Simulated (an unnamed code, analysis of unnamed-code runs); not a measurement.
# O_C-V_Si (Si site 1) basal in SiC (P6_3mc), charge −1, part 2 of 2

One charge state (−1) of a complex in SiC (P6_3mc), run in a cell of 96 host atoms with 1 site emptied and 1 O put on a site of the host.

unnamed code; plane-wave PAW DFT, PBE; relaxation and single points of a defect supercell at fixed charge in a uniform background.

So far: Set-up; Relaxation, PBE.

## Step 3: Single point

Level of this step: plane-wave PAW DFT, PBE; single point of a charged defect supercell on the structure relaxed with PBE (unnamed code).

This run also reports how far each state near the gap is spread, and the spin density at the nuclei.

Contents of qm1_M1.point/input.yaml:

```yaml
crystal:
  checkpoint: "../qm1_M1.relax_smeared.run"
  host: checkpoint
total_charge: -1
basis:
  ecutwfc: 420
  xc_grid: 2
hamiltonian:
  xc: pbe
kpoints:
  mp_grid: { grid: [1, 1, 1] }
magnetization:
  spin_polarized: true
  initial_magnetization: 1
  spin_locking: { lock_magnetization: hard }
scf:
  occupations: { method: fermi_dirac, width: 0.01 }
  max_iter: 80
output:
  forces: true
  eigenvalues: true
  charged_corrections:
    epsilon: [7.02, 7.02, 7.32]
    static_epsilon: [10.34, 10.34, 11.03]
    defect_position: [0.5, 0.5, 0.49984]
  eigenstates: { localisation: true }
  populations: true
  efg: {}
  band_densities: [{ bands: [v1, v1] }, { bands: [c1, c1] }]
  write_density: true
  write_potential: true
  volumetric_format: npy
  elf: true
checkpoint:
  read: "../qm1_M1.relax_smeared.run"
  write: "../qm1_M1.point.run"
  compress: false
  write_wavefunctions: false
  write_every: 100000
```

Command:

```console
> dft run input.yaml --threads 4 --pin off --max-ram 14131MiB --backend cpu --events-out ev --progress --plain --runs-dir out
```

Numbers of over 12 decimals in the logs are rounded to 6 here.

Output:

```text
[...]
crystal.checkpoint: the structure is that of <dir>, a `relax` run, at its step 18: its result, under pbe at a charge of -1 e; 95 atoms read, 0 with a starting moment; crystal.structure_sha256 for this input is
[...]
Crystal: 95 atoms, lattice volume = 1007.781 Å³
Basis set: ecut = 420 eV, 19671 PW (Γ), exchange–correlation on 144×144×144 points (8 copies of the dense FFT grid, shifted against one another)
Bands: 287, of which v1, the nominal top of the filled ones, is band 192 counted from 1 (191 counted from 0)
Symmetry: 1 space group operations
[...]
k-points: 1
[...]
Stability of the state it starts from, as read at its close in the collinear treatment: not read negative (Ritz values of 1 − χ₀K, real part plus size of imaginary part, from 0.75 to 1.4, by its mixing steps under no symmetry); [...]
Starting moments: Σ|m| = 1 μB on 95 of 95 sites; this step starts from the density that it was given
[...]
SCF iter   1: F=—  HF=-42248.487943 eV  |F-HF|=—  |Δ(HF+E_count)|=         —  Δρ=1.82e-7 (↑1.82e-7 ↓1.71e-7)  dr2=1.14e-9  dr2_m=3.00e-11  M=1.000 μB ∫|m|=1.117 μB  β_m=0.30  ethr=1.00e-12  ⟨swp⟩=4.0  Hψ=1352  notcnv=0
[...]
SCF iter   2: F=-42248.487943 eV  HF=-42248.487943 eV  |F-HF|=1.09e-10  |Δ(HF+E_count)|=    0.00e0  Δρ=1.40e-7 (↑1.20e-7 ↓1.40e-7)  dr2=7.65e-10  dr2_m=3.62e-11  M=1.000 μB ∫|m|=1.117 μB  ethr=1.00e-12  ⟨swp⟩=6.0  Hψ=2401  notcnv=0
SCF 1 converged in 2 iterations: F = -42248.487943 eV  dr2 = 7.65e-10
[...]
SCF converged after 2 iterations
[...]
Magnetization: 1.0000 μB (192.0000 up, 191.0000 down)
Absolute magnetization: 1.1191 μB (∫|ρ↑−ρ↓|, with the PAW one-centre terms)
[...]
Per-site moments (μB) at R_I (Å): [(0.000351763, 0.774130), (3.4090599888954647e-5, 0.744077), (3.507920332282371e-5, 0.743857), [... 92 left out ...]
Free energy (F): -42248.487943 eV
[...]
Internal energy: -42248.482294 eV  (E = F + TS)
E sigma→0 (E₀):  -42248.485119 eV
Entropy (-TS):   -0.005649 eV (-0.059 meV/atom)
Fermi energy:    10.445735 (↑ 10.719041, ↓ 10.445735) eV
[...]
--- Forces (eV/Å), atoms counted from 1 ---
  atom   1  Si     0.00089887     0.00058825    -0.00536676
  atom   2  Si     0.00146686    -0.00286947    -0.00177132
  atom   3  Si    -0.00182205    -0.00468345    -0.00109196
  [... 26 atoms left out ...]
  atom  30  Si    -0.00032004    -0.00038854    -0.00065199
  [... 14 atoms left out ...]
  atom  45  C      0.00223736     0.00253916    -0.00332393
  [... 6 atoms left out ...]
  atom  52  Si    -0.00104669     0.00023513    -0.00107586
  [... 14 atoms left out ...]
  atom  67  C     -0.00158364     0.00295640    -0.00363657
  [... 10 atoms left out ...]
  atom  78  Si     0.00408071    -0.00220694     0.00157446
  atom  79  Si    -0.00345838    -0.00000778     0.00241997
  [... 7 atoms left out ...]
  atom  87  C     -0.00012250    -0.00125661     0.00234706
  [... 3 atoms left out ...]
  atom  91  O      0.00040925     0.00162918    -0.00112222
  [... 4 atoms left out ...]
  max |Σ_I F_I| component: 1.38e-5 eV/Å
--- PAW observables at the nuclei: V_zz in 10²¹ V/m², potentials from the cell's mean, atoms counted from 1 ---
  [... 2 lines on atoms farther from the defect left out ...]
  atom   2  Si V_zz =    -3.375640   η = 0.1070   by run symmetry: allowed
            electrostatic potential = -1362.080799 V   contact ρ = 12806.871539 e/Å³   contact ρ_s (e/Å³): all electrons -0.051820, valence -0.050952
  atom   3  Si V_zz =    -3.396070   η = 0.1039   by run symmetry: allowed
[...]
atom  30  Si V_zz =    -2.993224   η = 0.2067   by run symmetry: allowed
[...]
atom  45  C  V_zz =    +0.574557   η = 0.9794   by run symmetry: allowed
[...]
atom  52  Si V_zz =    -3.014793   η = 0.2028   by run symmetry: allowed
[...]
atom  67  C  V_zz =    -0.597015   η = 0.9627   by run symmetry: allowed
[...]
atom  78  Si V_zz =    -2.604809   η = 0.2809   by run symmetry: allowed
[...]
atom  79  Si V_zz =    -2.603697   η = 0.2826   by run symmetry: allowed
[...]
atom  87  C  V_zz =    +1.581292   η = 0.0639   by run symmetry: allowed
[...]
atom  91  O  V_zz =   -11.381517   η = 0.0475   by run symmetry: allowed
[...]
F Makov-Payne    = n/a  (the rows are of the electrons' constant alone; dft place-levels tells what screens the charge)
[...]
--- Band table (eV) ---
[...]
--- Löwdin populations: 95 sites ---
  site symbol       q [e]    m [muB]
     0     Si      2.9409     0.0014
     1     Si      2.9283    -0.0030
     2     Si      2.9283    -0.0028
  [... 26 atoms left out ...]
    29     Si      2.9537    -0.0002
  [... 14 atoms left out ...]
    44      C      5.0115     0.1731
  [... 6 atoms left out ...]
    51     Si      2.9538    -0.0001
  [... 14 atoms left out ...]
    66      C      5.0140     0.1663
  [... 10 atoms left out ...]
    77     Si      2.9457    -0.0081
    78     Si      2.9457    -0.0079
  [... 7 atoms left out ...]
    86      C      4.8911     0.4730
  [... 3 atoms left out ...]
    90      O      6.6753     0.0004
  [... 4 atoms left out ...]
  spilling = 0.010175 (of n_electrons = 383.000000)
--- Band densities, each state counted as filled ---
  window                                       electrons  max residual (eV)  cut levels
  bands: [v1, v1]                    1.000000 + 1.000000             6.1e-8           0
  bands: [c1, c1]                    1.000000 + 1.000000             2.9e-6           0
```

Wall time 27 s (4 threads of Arm Neoverse V1, shared host); peak memory 1.8 GiB.

States next to the filling edge at the first k-point, on the run's own zero (eigenstates.tsv). The participation number counts the atoms that a state is spread over, of 95; bands count from 0.

```tsv
spin	band	energy (eV)	occupation	participation	largest share on	share
down	185	8.518	1.00	59.8	C87	0.05
down	186	8.964	1.00	64.9	C20	0.03
down	187	9.020	1.00	62.8	C93	0.03
down	188	9.049	1.00	58.8	C87	0.04
down	189	9.382	1.00	14.0	C87	0.16
down	190	10.421	0.92	5.7	C67	0.29
down	191	10.470	0.08	5.9	C87	0.37
down	192	11.266	0.00	58.1	Si76	0.06
down	193	11.379	0.00	62.9	Si73	0.04
down	194	11.380	0.00	71.9	Si54	0.02
down	195	11.517	0.00	85.1	Si31	0.02
up	186	8.870	1.00	18.3	C87	0.21
up	187	8.956	1.00	57.0	C45	0.05
up	188	9.004	1.00	62.2	C93	0.03
up	189	9.154	1.00	44.5	C87	0.08
up	190	9.916	1.00	8.3	C87	0.24
up	191	10.176	1.00	5.8	C67	0.30
up	192	11.262	0.00	58.4	Si76	0.06
up	193	11.373	0.00	63.4	Si73	0.04
up	194	11.377	0.00	71.4	Si54	0.02
up	195	11.506	0.00	85.3	Si31	0.02
up	196	11.626	0.00	68.9	Si33	0.03
```

Löwdin populations of the atoms near the centre, and their excess over far atoms of the same element, which can also hold differences between inequivalent host sites (the log counts sites from 0):

```tsv
atom	distance from the centre (Å)	electrons	excess
C87	2.07	4.891	-0.090
C45	2.07	5.012	0.030
C67	2.08	5.014	0.033
O91	2.20	6.675	-
Si30	3.06	2.954	0.001
Si52	3.06	2.954	0.001
Si2	3.06	2.928	-0.024
Si78	3.06	2.946	-0.007
```

The largest moments in the atoms' spheres: C87 0.25, C45 0.09, C67 0.08, C24 0.02, C94 0.02, C93 0.02 μB.

Contact couplings A = (2/3) μ0 ge μB gN μN ρs / (2S h), for each element's most abundant magnetic isotope:

```tsv
atom	isotope	distance from the centre (Å)	contact spin density (e/Å³)	A (MHz)
C87	13C	2.07	0.547	91.0
C45	13C	2.07	0.191	31.8
C67	13C	2.08	0.184	30.6
Si9	29Si	3.09	-0.131	17.3
C94	13C	4.79	0.0963	16.1
C93	13C	4.79	0.0952	15.9
Si78	29Si	3.06	-0.114	15.0
Si79	29Si	3.07	-0.113	14.9
C24	13C	4.81	0.0639	10.6
C84	13C	3.13	0.0607	10.1
```

Spin density in the ac plane at fractional y = 0.500, through the centre, with atoms of Si and C within 0.45 Å of it.

Ten even steps from '0' (0.00 e/Å³) to '9' (0.43 e/Å³), each cell a mean:
```
000000000000000000000000000000
000000000000000000000000000000
000000000000000000000000000000
000000000000000000000000000000
000000000000001110000000000000
000000000000013520000000000000
000000000000002510000000000000
000000000000016930000000000000
000000000000014631000000000000
000000000000001110000000000000
000000000000000000000000000000
000000000000000000000000000000
000000000032000000000000000000
000000012122000000000000000000
000000001100000000000000000000
000000000000000000000000000000
000000000000000000000000000000
000000000000000000000000000000
000000000000000000000000000000
000000000000000000000000000000
000000000000000000000000000000
000000000000000000000000000000
000000000000000000000000000000
000000000000000000000000000000
```
Columns run along a (10.7 Å), rows up along c (10.1 Å). Atoms in or near the plane, at fractional coordinates: Si at (0.00, 0.50), Si at (0.33, 0.26), Si at (0.17, 0.75), Si at (0.00, 0.00), C at (0.00, 0.19), C at (0.00, 0.69), C at (0.32, 0.43), C at (0.17, 0.94), Si at (0.83, 0.25), Si at (0.66, 0.75), Si at (0.50, 0.00), C at (0.50, 0.19), C at (0.50, 0.70), C at (0.83, 0.44) and more.

ELF in the ac plane at fractional y = 0.500, through the centre, with atoms of Si and C within 0.45 Å of it. It is the smooth field of the valence electrons, not physical close to the nuclei.

Ten even steps from '_' (0.01) to '@' (0.92), each cell a mean:
```
::++@@@@++--####==..__..----..::++@@@@**--**##++..__..----..
::**@@%%--..++##==____..::--::::**@@%%==..++##==____..::--::
..--**%%%%##%%**--________......--++##%%##%%**--______......
__..--##@@@@%%++::________........--**@@@@@@**::____________
----====++**++--..____..::==++++++++==++**++--..______..::--
**%%%%**::--..::::____::++##****%%@@**::--..::::____..++**##
--%%@@%%--::::--::____::**##--..##@@%%--::::--::____::**##++
..**@@%%==::----..____::**##++--##@@%%--::----..____::++##--
%%%%##++::::::..________==##%%%%%%%%**--::::..______..==##%%
@@%%**::________________..==**##**==::________________--##@@
**++--..____..::----==--..__..::..__________..::------====++
--..::::____--++########++::______________::++**####%%%%++::
::::--::__..==####==**%%%%==______________--**##++==%%@@%%--
::----..__..==##++..--%%%%==______________::**##::..**@@%%--
......______==####**%%@@##--______________..++######%%##==::
____________--**%%@@@@@@++::________________--##@@@@%%++..__
----::..____..==++++++============--..______::==++**++==----
**##**--____..::::..----%%%%##**##**==..__..::::..----##%%##
--####==..__..----....**@@@@++--**##==..__..----..::++@@@@**
..++##==______::----::**%%%%==..++##==______::--::::**@@%%--
##%%**::______....::..--**%%%%%%%%**::______....::::==**%%%%
@@%%++..______________..--##@@@@%%++..______________..==##@@
**++====------::..______::==++++++====------::..______::==++
----##%%##**##**--____..--::::----##%%##**##**--..__..::::..
```
Columns run along a (10.7 Å), rows up along c (10.1 Å). Atoms in or near the plane, at fractional coordinates: Si at (0.00, 0.50), Si at (0.33, 0.26), Si at (0.17, 0.75), Si at (0.00, 0.00), C at (0.00, 0.19), C at (0.00, 0.69), C at (0.32, 0.43), C at (0.17, 0.94), Si at (0.83, 0.25), Si at (0.66, 0.75), Si at (0.50, 0.00), C at (0.50, 0.19), C at (0.50, 0.70), C at (0.83, 0.44) and more.

Valence density in the ac plane at fractional y = 0.500, through the centre, with atoms of Si and C within 0.45 Å of it. It is the smooth field of the valence electrons, not physical close to the nuclei.

Values in e/Å³, 13 rows by 16 columns, each cell a mean:
```
0.3 0.9 1.6 1.3 0.3 0.1 0.2 0.3 0.3 0.8 1.6 1.3 0.3 0.1 0.2 0.3
0.2 0.4 1.1 0.8 0.2 0.1 0.1 0.2 0.2 0.4 1.1 0.8 0.2 0.1 0.1 0.1
0.3 0.3 0.4 0.3 0.1 0.1 0.2 0.4 0.5 0.4 0.4 0.3 0.1 0.1 0.1 0.3
1.4 0.8 0.2 0.3 0.2 0.1 0.3 1.3 1.6 0.9 0.2 0.3 0.2 0.1 0.3 1.1
1.4 0.5 0.2 0.2 0.1 0.1 0.2 0.7 0.9 0.4 0.2 0.2 0.1 0.1 0.2 1.1
0.5 0.2 0.1 0.1 0.2 0.1 0.1 0.1 0.1 0.1 0.1 0.1 0.1 0.2 0.2 0.5
0.2 0.3 0.1 0.2 0.8 1.0 0.3 0.0 0.0 0.0 0.0 0.2 0.7 1.1 0.8 0.3
0.2 0.2 0.1 0.3 1.2 1.6 0.5 0.1 0.0 0.0 0.0 0.2 0.9 1.6 0.9 0.3
0.1 0.1 0.1 0.1 0.6 0.8 0.4 0.1 0.1 0.1 0.0 0.1 0.4 0.8 0.4 0.2
0.8 0.3 0.1 0.1 0.3 0.2 0.5 0.8 0.8 0.3 0.1 0.1 0.3 0.2 0.5 0.7
1.6 0.5 0.1 0.1 0.3 0.2 0.5 1.4 1.6 0.5 0.1 0.1 0.3 0.2 0.6 1.4
0.9 0.3 0.1 0.1 0.1 0.1 0.2 0.7 0.8 0.3 0.1 0.1 0.1 0.1 0.2 0.7
0.3 0.4 0.5 0.4 0.2 0.1 0.2 0.3 0.3 0.4 0.5 0.4 0.2 0.1 0.2 0.3
```
Columns run along a (10.7 Å), rows up along c (10.1 Å). Atoms in or near the plane, at fractional coordinates: Si at (0.00, 0.50), Si at (0.33, 0.26), Si at (0.17, 0.75), Si at (0.00, 0.00), C at (0.00, 0.19), C at (0.00, 0.69), C at (0.32, 0.43), C at (0.17, 0.94), Si at (0.83, 0.25), Si at (0.66, 0.75), Si at (0.50, 0.00), C at (0.50, 0.19), C at (0.50, 0.70), C at (0.83, 0.44) and more.

From the caveats of place-levels on the PBE run of this state at the zone centre alone, each cut to its opening words:

- charge −1 (1 μB): its only k-point is the zone centre, where a defect's energies can be off by tenths of an eV or more
- charge −1 (1 μB): the far atoms show a dipole or second moment of the defect's charge, for which the correction takes or leaves out 0.081 eV: further moments aren't read, and [...]

## Step 4: What came out

* charge: −1
* total moment: 1.00 μB, locked in the input
* energy gained in the first finished relaxation of this state as set up: 3.98 eV, from the randomly displaced start
* largest displacement from the ideal sites: 0.31 Å
* atoms nearest to the centre: C 2.07, C 2.07, C 2.08, O 2.20, Si 3.06, Si 3.06, Si 3.06, Si 3.06, Si 3.07, Si 3.07, Si 3.07, Si 3.07, Si 3.09 Å
* correction by place-levels, image charge and alignment (PBE): 0.51 eV
* states at the filling edge: filled in part

**Reading.** At charge −1 the cell relaxes by 3.98 eV from its start (a figure that depends in part on that start) in its first finished relaxation; after the last one (PBE) atoms stand up to 0.31 Å from the ideal sites. place-levels (PBE) holds charge −1 at 1 μB, and puts (0/−1) at 1.51 eV above the valence top, with a gap of 2.22 eV. The energy fell by 3.978 eV from the randomly displaced start; against the sites as typed, O91 ends farthest off, by 0.31 Å, once the mean shift is taken out. Against a neutral run at the same places, place-levels reads the difference in charge as narrow (1.25 Å where it is widest against the cell, wide from 1.61 Å); the carrier so read can be that of either run. Under PBE at the zone centre alone, some levels at the filling edge are filled in part, under a smearing of 0.01 eV. What this leaves open: sampling at the zone centre alone can move energies of charged and open-shell states by tenths of an eV or more in cells of this size; PBE makes the gap too small and tends to spread out bound carriers.

[Logs are printed without paths, hosts, clocks, repeated set-up lines and the standing remarks that a program may print on its own settings, such as how far it seeks lower states.]

[Hosts, paths, dates, database ids (printed as entryN), source tags and the programs' standing remarks are cut or masked in the printed files.]

[A defect's name tells the site on which it was built; relaxed atoms can leave that site.]

[For some hosts the program warned that the k-mesh of the response run may be too coarse for force constants and the static dielectric constant; such warnings are not shown here.]
